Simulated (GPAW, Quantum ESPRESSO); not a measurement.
# Near-edge structure at the B K edge of Be2B (Fm-3m), part 2 of 2

Aim: the B K edge of Be2B (Fm-3m) by two routes, a Lanczos recursion (XSpectra) and a sum over empty bands (GPAW), to see which features are robust.

Quantum ESPRESSO 7.5 and GPAW 26.7.0; core-hole supercells, plane-wave PAW LDA.

So far. Step 10 (Ground state of the crystal (GPAW)): The mesh shows no gap, so the system is treated as a metal and the core electron is put at the Fermi level (neutral cell). Step 11 (Spectrum without a core hole, B atom 1 (GPAW)): Main maxima below 24 eV (height): 0.5 eV (1.14), 6.6 eV (0.74) and 14.6 eV (2.25). 

## (12) Supercell without a hole, the energy reference (GPAW)

Total energies of two programs can't be mixed, so the cell and mesh of GPAW's hole run get a reference energy of their own.

File scf.py:

```python
import numpy as np
from ase import Atoms
from ase.parallel import parprint, paropen
from gpaw import GPAW, PW, FermiDirac, Mixer, MixerDif, setup_paths
from gpaw.test import gen
setup_paths.insert(0, '.')
gen('B', name='nch1s', xcname='LDA', corehole=(1, 0, 0), write_xml=True)
from gpaw.mpi import world
world.barrier()

atoms = Atoms('B6Be12',
    cell=[[2.335, 4.67, 2.335],
     [4.67, -2.335, -2.335],
     [-2.335, 4.67, -2.335]],
    scaled_positions=[[0, 0, 0],
     [0.5, 0.33333333, 0.16666667],
     [0, 0.66666667, 0.33333333],
     [0, 0.33333333, 0.66666667],
     [0.5, 0.66666667, 0.83333333],
     [0.5, 0, 0.5],
     [0.125, 0, 0.625],
     [0.625, 0.33333333, 0.79166667],
     [0.125, 0.66666667, 0.95833333],
     [0.125, 0.33333333, 0.29166667],
     [0.625, 0.66666667, 0.45833333],
     [0.625, 0, 0.125],
     [0.375, 0, 0.875],
     [0.875, 0.33333333, 0.04166667],
     [0.375, 0.66666667, 0.20833333],
     [0.375, 0.33333333, 0.54166667],
     [0.875, 0.66666667, 0.70833333],
     [0.875, 0, 0.375]],
    pbc=True)
atoms.calc = calc = GPAW(legacy_gpaw=True, mode=PW(500), xc='LDA', setups={0: 'nch1s'},
    kpts={'size': (5, 5, 5), 'gamma': True}, occupations=FermiDirac(0.1),
    charge=0, mixer=Mixer(0.1, 5, 50), maxiter=150,
    convergence={'density': 0.0001}, txt='scf.txt')
energy = atoms.get_potential_energy() + calc.get_reference_energy()
ef = calc.get_fermi_level()
out = dict(energy=energy, fermi=ef, forces=atoms.get_forces().tolist())
parprint(f'all-electron energy {energy:.4f} eV, Fermi level {ef:.4f} eV')
ev = np.array([[calc.get_eigenvalues(k, s) for k in range(len(calc.get_ibz_k_points()))] for s in range(calc.get_number_of_spins())])
out['homo'], out['lumo'], out['counts'] = ev[ev < ef].max(), ev[ev > ef].min(), sorted(set((ev < ef).sum((0, 2)).tolist()))
out['filled'] = (ev[:, 0] < ef).sum(1).tolist()
import json
with paropen('out.json', 'w') as f:
    json.dump(out, f)
```

Run with:

```console
OMP_NUM_THREADS=1 mpirun -n 4 gpaw python scf.py
```

Reference energy: -8787.461 eV with the cores included.

## (13) Spectrum with XCH, B atom 1 (GPAW)

The holes are 5.7 Å apart. The excited electron is kept in the cell, where it fills the lowest empty states and screens the hole. After the field has converged, empty bands are computed with the density fixed and the dipole matrix elements are summed.

File xas.py:

```python
import numpy as np
from ase import Atoms
from ase.parallel import parprint, paropen
from gpaw import GPAW, PW, FermiDirac, Mixer, MixerDif, setup_paths
from gpaw.test import gen
setup_paths.insert(0, '.')
gen('B', name='fch1s', xcname='LDA', corehole=(1, 0, 1), write_xml=True)
from gpaw.mpi import world
world.barrier()

atoms = Atoms('B6Be12',
    cell=[[2.335, 4.67, 2.335],
     [4.67, -2.335, -2.335],
     [-2.335, 4.67, -2.335]],
    scaled_positions=[[0, 0, 0],
     [0.5, 0.33333333, 0.16666667],
     [0, 0.66666667, 0.33333333],
     [0, 0.33333333, 0.66666667],
     [0.5, 0.66666667, 0.83333333],
     [0.5, 0, 0.5],
     [0.125, 0, 0.625],
     [0.625, 0.33333333, 0.79166667],
     [0.125, 0.66666667, 0.95833333],
     [0.125, 0.33333333, 0.29166667],
     [0.625, 0.66666667, 0.45833333],
     [0.625, 0, 0.125],
     [0.375, 0, 0.875],
     [0.875, 0.33333333, 0.04166667],
     [0.375, 0.66666667, 0.20833333],
     [0.375, 0.33333333, 0.54166667],
     [0.875, 0.66666667, 0.70833333],
     [0.875, 0, 0.375]],
    pbc=True)
atoms.calc = calc = GPAW(legacy_gpaw=True, mode=PW(500), xc='LDA', setups={0: 'fch1s'},
    kpts={'size': (5, 5, 5), 'gamma': True}, occupations=FermiDirac(0.1),
    charge=-1, mixer=Mixer(0.1, 5, 50), maxiter=150,
    convergence={'density': 0.0001}, txt='scf.txt')
energy = atoms.get_potential_energy() + calc.get_reference_energy()
ef = calc.get_fermi_level()
out = dict(energy=energy, fermi=ef, forces=atoms.get_forces().tolist())
parprint(f'all-electron energy {energy:.4f} eV, Fermi level {ef:.4f} eV')
ev = np.array([[calc.get_eigenvalues(k, s) for k in range(len(calc.get_ibz_k_points()))] for s in range(calc.get_number_of_spins())])
out['homo'], out['lumo'], out['counts'] = ev[ev < ef].max(), ev[ev > ef].min(), sorted(set((ev < ef).sum((0, 2)).tolist()))
out['filled'] = (ev[:, 0] < ef).sum(1).tolist()

from ase.units import Ha
from gpaw.xas import dipole_matrix_elements
nb = int(calc.get_number_of_electrons() / 2) + 94
top, nb = nb, nb + 8 + nb // 12
nscf = calc.fixed_density(kpts={'size': (6, 7, 7), 'gamma': True}, nbands=nb,
    convergence={'bands': top, 'eigenstates': 1e-5}, maxiter=60, txt='nscf.txt')
cell = atoms.cell.array
ops = [cell.T @ U.T @ np.linalg.inv(cell.T) for U in nscf.wfs.kd.symmetry.op_scc]
E = np.arange(-6, 34, 0.1)
fwhm = np.interp(E, [4, 25], [0.9, 3.5])
Y, X, zero, highest = 0, 0, 1e9, 1e9
for spin in range(nscf.get_number_of_spins()):
    wfs = nscf.wfs
    A = dipole_matrix_elements(wfs.setups[0])
    eps = np.zeros((wfs.kd.nibzkpts, nb))
    d = np.zeros((3, A.shape[1], wfs.kd.nibzkpts, nb), complex)
    for kpt in wfs.kpt_u:
        if kpt.s == spin and 0 in kpt.P_ani:
            eps[kpt.k] = kpt.eps_n * Ha
            d[:, :, kpt.k] = (kpt.weight * wfs.nspins / 2) ** 0.5 * np.inner(A, kpt.P_ani[0])
    world.sum(eps)
    world.sum(d)
    T = np.einsum('amkn,bmkn->abkn', d, d.conj()).real
    T = sum(np.einsum('ai,ijkn,bj->abkn', R, T, R) for R in ops) / len(ops)
    empty = eps > ef
    zero, highest = min(zero, eps[empty].min()), min(highest, eps[:, top - 1].min())
    lines = [(eps, T, empty)] if spin == 0 else lines + [(eps, T, empty)]
for eps, T, empty in lines:
    f = np.einsum('aakn->akn', T).reshape(3, -1)
    x = eps.ravel() - zero
    w = np.interp(x, E, fwhm) / 2.35482
    g = np.exp(-0.5 * ((E[:, None] - x) / w) ** 2) / (w * (2 * np.pi) ** 0.5)
    Y = Y + (f * empty.ravel()) @ g.T
    X = X + (f * ~empty.ravel()) @ g.T
out.update(E=E.round(2).tolist(), xas=Y.tolist(), xes=X.tolist(), zero=zero, valid=highest - zero, nk=len(eps), nb=nb)
for i in range(0, len(E), 10):
    parprint(f'{E[i]:7.2f}', *(f'{v:10.3e}' for v in Y[:, i]))
import json
with paropen('out.json', 'w') as f:
    json.dump(out, f)
```

Run with:

```console
OMP_NUM_THREADS=1 mpirun -n 4 gpaw python xas.py
```

The B K spectrum, B atom 1, excited-electron core hole (neutral cell) (energy from the lowest empty level; intensity scaled to a mean of 1 over the first 20 eV):

| E (eV) | intensity |
| --- | --- |
| -2.0 | 0.00 |
| -1.5 | 0.00 |
| -1.0 | 0.01 |
| -0.5 | 0.12 |
| 0.0 | 0.60 |
| 0.5 | 0.84 |
| 1.0 | 0.62 |
| 1.5 | 0.51 |
| 2.0 | 0.31 |
| 2.5 | 0.09 |
| 3.0 | 0.01 |
| 3.5 | 0.02 |
| 4.0 | 0.10 |
| 4.5 | 0.34 |
| 5.0 | 0.76 |
| 5.5 | 1.13 |
| 6.0 | 1.22 |
| 6.5 | 1.09 |
| 7.0 | 1.01 |
| 7.5 | 1.11 |
| 8.0 | 1.31 |
| 8.5 | 1.53 |
| 9.0 | 1.77 |
| 9.5 | 1.95 |
| 10.0 | 2.00 |
| 10.5 | 1.93 |
| 11.0 | 1.85 |
| 11.5 | 1.83 |
| 12.0 | 1.84 |
| 12.5 | 1.82 |
| 13.0 | 1.73 |
| 13.5 | 1.59 |
| 14.0 | 1.43 |
| 14.5 | 1.26 |
| 15.0 | 1.07 |
| 15.5 | 0.89 |
| 16.0 | 0.73 |
| 16.5 | 0.62 |
| 17.0 | 0.56 |
| 17.5 | 0.52 |
| 18.0 | 0.50 |
| 18.5 | 0.49 |
| 19.0 | 0.49 |
| 19.5 | 0.47 |
| 20.0 | 0.43 |
| 20.5 | 0.37 |
| 21.0 | 0.32 |
| 21.5 | 0.31 |
| 22.0 | 0.33 |
| 22.5 | 0.38 |
| 23.0 | 0.45 |
| 23.5 | 0.51 |
| 24.0 | 0.56 |
| 24.5 | 0.58 |
| 25.0 | 0.58 |
| 25.5 | 0.57 |
| 26.0 | 0.53 |
| 26.5 | 0.49 |
| 27.0 | 0.44 |
| 27.5 | 0.39 |
| 28.0 | 0.36 |
| 28.5 | 0.33 |
| 29.0 | 0.32 |
| 29.5 | 0.32 |
| 30.0 | 0.34 |

Main maxima below 24 eV (height): 0.4 eV (0.85), 5.9 eV (1.23) and 9.9 eV (2.00). 

The total-energy difference is 189.08 eV. With the free-atom term of -5.56 eV for this edge, the photon energy is 183.52 eV.

## (14) The two programs side by side

The line shapes differ (Lorentzian half width 0.4 eV up to 4 eV, rising linearly to 1.75 eV at 25 eV (not a setting of the program: the run's 0.4 eV curve was folded afterwards with a further Lorentzian above 4 eV), against Gaussian full width 0.9 eV up to 4 eV, rising linearly to 3.5 eV at 25 eV), so both get a further Gaussian of 1.5 eV full width before they are compared; the Lorentzian tails remain.

| E (eV) | XSpectra | GPAW |
| --- | --- | --- |
| -2.00 | 0.07 | 0.00 |
| -1.25 | 0.14 | 0.05 |
| -0.50 | 0.30 | 0.27 |
| 0.25 | 0.50 | 0.56 |
| 1.00 | 0.54 | 0.59 |
| 1.75 | 0.43 | 0.39 |
| 2.50 | 0.30 | 0.17 |
| 3.25 | 0.26 | 0.08 |
| 4.00 | 0.40 | 0.22 |
| 4.75 | 0.68 | 0.58 |
| 5.50 | 0.98 | 0.97 |
| 6.25 | 1.11 | 1.11 |
| 7.00 | 1.17 | 1.11 |
| 7.75 | 1.31 | 1.26 |
| 8.50 | 1.50 | 1.53 |
| 9.25 | 1.68 | 1.80 |
| 10.00 | 1.77 | 1.92 |
| 10.75 | 1.75 | 1.89 |
| 11.50 | 1.70 | 1.84 |
| 12.25 | 1.65 | 1.80 |
| 13.00 | 1.54 | 1.69 |
| 13.75 | 1.38 | 1.50 |
| 14.50 | 1.20 | 1.25 |
| 15.25 | 1.01 | 0.99 |
| 16.00 | 0.84 | 0.76 |
| 16.75 | 0.72 | 0.61 |
| 17.50 | 0.63 | 0.53 |
| 18.25 | 0.58 | 0.50 |
| 19.00 | 0.56 | 0.48 |
| 19.75 | 0.52 | 0.44 |
| 20.50 | 0.46 | 0.38 |
| 21.25 | 0.43 | 0.34 |
| 22.00 | 0.44 | 0.35 |
| 22.75 | 0.48 | 0.42 |
| 23.50 | 0.52 | 0.50 |
| 24.25 | 0.54 | 0.56 |
| 25.00 | 0.54 | 0.57 |
| 25.75 | 0.52 | 0.54 |
| 26.50 | 0.49 | 0.48 |
| 27.25 | 0.45 | 0.42 |
| 28.00 | 0.43 | 0.36 |
| 28.75 | 0.42 | 0.33 |
| 29.50 | 0.42 | 0.33 |
| 30.25 | 0.45 | 0.34 |

|  | XSpectra | GPAW |
| --- | --- | --- |
| k mesh of the spectrum | 6×6×6 | 6×7×7 |
| cutoff (eV) | 776 | 500 |
| highest intensity below 16 eV after the common broadening, eV (height) | 10.2 (1.77) | 10.2 (1.92) |
| zero, corrected photon energy (eV) | 183.5 | 183.5 |
| core time, hole field and spectrum | 31 min | – |

## (15) With and without the hole

XSpectra's curves. Both curves are counted from their own zero, so only the shift of weight within the empty states shows.

| E (eV) | no hole | XCH |
| --- | --- | --- |
| -2.0 | 0.05 | 0.04 |
| -1.0 | 0.11 | 0.10 |
| 0.0 | 0.58 | 0.47 |
| 1.0 | 0.75 | 0.53 |
| 2.0 | 0.44 | 0.33 |
| 3.0 | 0.16 | 0.14 |
| 4.0 | 0.14 | 0.23 |
| 5.0 | 0.33 | 0.71 |
| 6.0 | 0.55 | 1.14 |
| 7.0 | 0.67 | 0.97 |
| 8.0 | 0.62 | 1.30 |
| 9.0 | 0.83 | 1.63 |
| 10.0 | 1.02 | 1.98 |
| 11.0 | 1.23 | 1.66 |
| 12.0 | 1.38 | 1.86 |
| 13.0 | 1.49 | 1.73 |
| 14.0 | 2.21 | 1.42 |
| 15.0 | 2.27 | 1.21 |
| 16.0 | 1.77 | 0.63 |
| 17.0 | 1.31 | 0.76 |
| 18.0 | 0.81 | 0.38 |
| 19.0 | 0.73 | 0.70 |
| 20.0 | 1.19 | 0.47 |
| 21.0 | 0.40 | 0.24 |
| 22.0 | 0.38 | 0.29 |
| 23.0 | 0.52 | 0.53 |
| 24.0 | 0.82 | 0.72 |
| 25.0 | 0.93 | 0.69 |
| 26.0 | 0.93 | 0.56 |
| 27.0 | 0.66 | 0.48 |
| 28.0 | 0.51 | 0.35 |
| 29.0 | 0.40 | 0.30 |
| 30.0 | 0.36 | 0.37 |
| 31.0 | 0.43 | 0.45 |
| 32.0 | 0.65 | 0.70 |

With each curve scaled to its own mean, the area from −2 to 6 eV with the hole is 3.1 against 2.8, and the centre of weight from −1 to 20 eV moves by -1.4 eV; the shape changes all the same, by 50 % r.m.s.

## (16) Results

```yaml
absorber_and_edge: B K, atom 1 of the ground-state input (counted from 1)
surroundings: 8 Be at 2.02 Å (cubic, site symmetry m-3m)
highest_intensity_below_16_ev_xspectra_narrow_line: 9.9 eV above the zero, height 2.00
photon_energy_of_the_zero_with_the_added_terms: 183.5 eV (raw 189.1 eV; LDA puts this hole about 2 eV below PBE, itself good to a few eV)
```

The two programs agree closely: 9 % r.m.s. remains over the first 14 eV after a relative shift of 0.2 eV, and their photon-energy zeros differ by 0.0 eV. In XSpectra the B K edge of atom 1, with 8 Be at 2.02 Å (cubic, site symmetry m-3m), has its highest intensity of the first 16 eV at 9.9 eV above the zero, near 193 eV in photon energy (LDA puts this hole about 2 eV below PBE, itself good to a few eV), 2.0 times the mean level of the first 20 eV (Lorentzian half width 0.4 eV). In XSpectra: With each curve scaled to its own mean, the area from −2 to 6 eV with the hole is 3.1 against 2.8, and the centre of weight from −1 to 20 eV moves by -1.4 eV; the shape changes all the same, by 50 % r.m.s. In GPAW: With each curve scaled to its own mean, the area from −2 to 6 eV with the hole is 3.0 against 2.9, and the centre of weight from −1 to 20 eV moves by -1.3 eV; the shape changes all the same, by 50 % r.m.s. 3 further runs of this session are left out of this account as redundant. The holes are only 5.7 Å apart, so the shape is probably not converged with cell size; no larger cell was run here. The structure is a published determination, not relaxed.

[Logs are printed without paths, hosts, clocks, repeated set-up lines and the standing remarks that a program may print on its own settings, such as how far it seeks lower states.]

[Hosts, paths, dates, database ids (printed as entryN), source tags and the programs' standing remarks are cut or masked in the printed files.]

[Lists of maxima count a maximum above −3 eV only where it reaches 4 % of the highest in the window and stands out from its surroundings by 2 % of it (1.5 % where it reaches 55 %); shoulders and weaker maxima are passed over, and of the rest the first, up to two pre-edge ones and the few strongest are named.]
